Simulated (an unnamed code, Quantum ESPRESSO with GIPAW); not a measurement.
# From a field gradient to a quadrupolar line: 17O in SiO2

A plane-wave PAW calculation (PBEsol, the unnamed code) gives this electric field gradient, in 10²¹ V/m² and Cartesian axes, at one O site of SiO2 (atom 6; bridging Si-O-Si, 143°; site symmetry 2):

```
     -3.8774       -4.8592        0.0000
     -4.8592        7.6661        0.0000
      0.0000        0.0000       -3.7888
```

17O has spin 5/2, Q = -0.02558 barn and |γ|/2π = 5.7742 MHz/T. The cell is the Ama2 form of a database entry, atoms relaxed, static and at 0 K. 

**Task.** Find C_Q, η_Q and ν_Q, and the shift and width of the central transition under fast MAS at 9.4 T and 20 T.

1. The tensor is symmetric and traceless. Its eigenvalues, ordered by size, are V_xx = -3.7888, V_yy = -5.6505 and V_zz = 9.4392.

2. η_Q = (V_xx − V_yy)/V_zz = 0.197.

3. C_Q = eQV_zz/h. One unit of 10²¹ V/m² with one barn gives 24.18 MHz, so C_Q = 24.18 × −0.02558 × 9.4392 = -5.838 MHz. A spectrum shows its size, not its sign.

4. ν_Q = 3C_Q/[2I(2I−1)] = 0.876 MHz in size, and P_Q = |C_Q|√(1 + η²/3) = 5.876 MHz.

5. The resonances lie at ν0 = 54.28 and 115.48 MHz, so ν_Q/ν0 is 0.016 at most and second order holds. The centre of gravity moves by δ_Q = −(3/40)(P_Q/ν0)² F × 10⁶ ppm, with F = [I(I+1) − 3/4]/[I²(2I−1)²] = 0.08: -70.3 ppm at 9.4 T and -15.5 ppm at 20 T.

6. Summing the second-order term over orientations gives a full width of 159 ppm (8.6 kHz) and 35.0 ppm (4.0 kHz). In ppm both fall as 1/B²: (9.4/20)² = 0.221. The spinning rate must pass the static width for this shape to show cleanly.

The run (unnamed code, SCF and fields at the nuclei, PBEsol, SiO2, 12 atoms, k-mesh 2×4×4, cutoff 420 eV) took 2.5 s on 4 threads of Arm Neoverse V2, shared host.

[Banner, clock, file and message-heading lines were taken out of the pw.x and gipaw.x logs.]

[Logs are printed without paths, hosts, clocks, repeated set-up lines and the standing remarks that a program may print on its own settings, such as how far it seeks lower states.]

[Hosts, paths, dates, database ids (printed as entryN), source tags and the programs' standing remarks are cut or masked in the printed files.]

[This study's Quantum ESPRESSO runs used a patched development version (8.0dev).]
